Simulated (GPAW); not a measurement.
Planning a run of GPAW 26.7.0 on SiC (P6_3mc). The input:

```python
import json
import numpy as np
from gpaw.mpi import world
from ase import Atoms
from gpaw import GPAW, PW, FermiDirac

atoms = Atoms(['Si', 'Si', 'Si', 'Si', 'C', 'C', 'C', 'C'],
    cell=[[3.0756941497, 0.0000000000, 0.0000000000],
      [-1.5378470748, 2.6636292679, 0.0000000000],
      [0.0000000000, 0.0000000000, 10.0706464800]],
    scaled_positions=[[0.6666666667, 0.3333333333, 0.9378419800],
      [0.3333333333, 0.6666666667, 0.4378419800],
      [0.0000000000, 0.0000000000, 0.6878943800],
      [0.0000000000, 0.0000000000, 0.1878943800],
      [0.6666666667, 0.3333333333, 0.7498025900],
      [0.3333333333, 0.6666666667, 0.2498025900],
      [0.0000000000, 0.0000000000, 0.5004600500],
      [0.0000000000, 0.0000000000, 0.0004600500]],
    pbc=(True, True, True))
calc = GPAW(mode=PW(600),
    xc='PBE',
    kpts={'size': (9, 9, 4), 'gamma': True},
    occupations=FermiDirac(0.001),
    nbands=-10,
    convergence={'density': 1e-6, 'bands': -3},
    maxiter=100,
    txt='gs.txt')
atoms.calc = calc
res = {'energy': atoms.get_potential_energy()}
kpts = calc.get_ibz_k_points()
res['kpts'] = kpts
res['eigenvalues'] = [calc.get_eigenvalues(kpt=k) for k in range(len(kpts))]
res['n_electrons'] = calc.get_number_of_electrons()
calc.write('gs.gpw')

if world.rank == 0:
    with open('result.json', 'w') as f:
        json.dump(res, f, default=lambda x: x.tolist())
```

```sh
mpirun -n 4 gpaw python run.py
```

Estimate wall time and host memory on 4 MPI ranks of Arm Neoverse V1, shared host.

It took 30 s; on shared hardware allow 15 s to 60 s. Peak host memory was 0.79 GiB.

[Paths, hosts, dates, memory and timing lines, banners, echoed tables and standing remarks are left out of the program output.]

[Logs are printed without paths, hosts, clocks, repeated set-up lines and the standing remarks that a program may print on its own settings, such as how far it seeks lower states.]

[Runs of the session that timed out or met a known fault of the program may be left out.]

[Hosts, paths, dates, database ids (printed as entryN), source tags and the programs' standing remarks are cut or masked in the printed files.]
